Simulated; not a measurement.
Records of electronic-structure calculations.

```json
{"subject": "Phonon transport in PbSe (Clausthalite, Fm-3m)", "lattice_ang": [[-0.0, 3.0888, 3.0888], [3.0888, -0.0, 3.0888], [3.0888, 3.0888, -0.0]], "atoms": [["Pb", 1.0, 0.0, 0.0], ["Se", 0.5, 0.5, 0.5]], "method": "DFT r2SCAN, scalar-relativistic, plane waves, PAW; PAW set soft_1", "program": "unnamed code", "settings_of_one_run": "cutoff 500 eV, 6×6×6 k-mesh, fixed occupations, search for lower states off, third order supercell 3×3×3, pair cutoff 4.518 Å, distances inside cutoff 2, atoms in the supercell 54, q-mesh of the transport sums 17×17×17, isotopes natural, dipole term asked on, 6×6×6 q-mesh, PAW set soft 1", "cost": "4 runs, 3.7 min in all on 1 × NVIDIA GB200 with 18 threads of Arm Neoverse V2, shared host (the runs of this entry)", "notes": "The program’s warnings: rigid motions undeclared. A measured thermal conductivity near room temperature is 2 W/m/K (arXiv:1611.05714); the calculated 1.27 W/m/K differs by -36 %. The relaxed cell is 3 % larger in volume than the database cell, which softens most phonons and usually lowers κ; no run here tested that. Missing scattering can’t explain a value that is too low; the supercell, the cutoff, the meshes, the functional and the use of 0 K frequencies can. The conductivities include the coherence part between close branches; the shares for grains, isotopes, branches and paths are of the relaxation-time populations alone. Cubic couplings among atoms farther apart than the pair cutoff are dropped, and neither the cutoff nor the q-mesh was shown to be converged here.", "results": {"highest_frequency": "152.3 cm⁻¹", "debye_temperature_from_the_second_moment": "160 K", "kappa_at_300_k_relaxation_time": "1.09 W/m/K", "kappa_at_300_k_full_solution": "1.272 W/m/K", "mean_free_path_at_half_of_kappa": "1.79 nm", "share_of_kappa_above_the_three_lowest_branches": "0.505"}}
```

[Logs are printed without paths, hosts, clocks, repeated set-up lines and the standing remarks that a program may print on its own settings, such as how far it seeks lower states.]

[Hosts, paths, dates, database ids (printed as entryN), source tags and the programs' standing remarks are cut or masked in the printed files.]

[A step with changed settings may run another functional than the one named; its input shows which.]
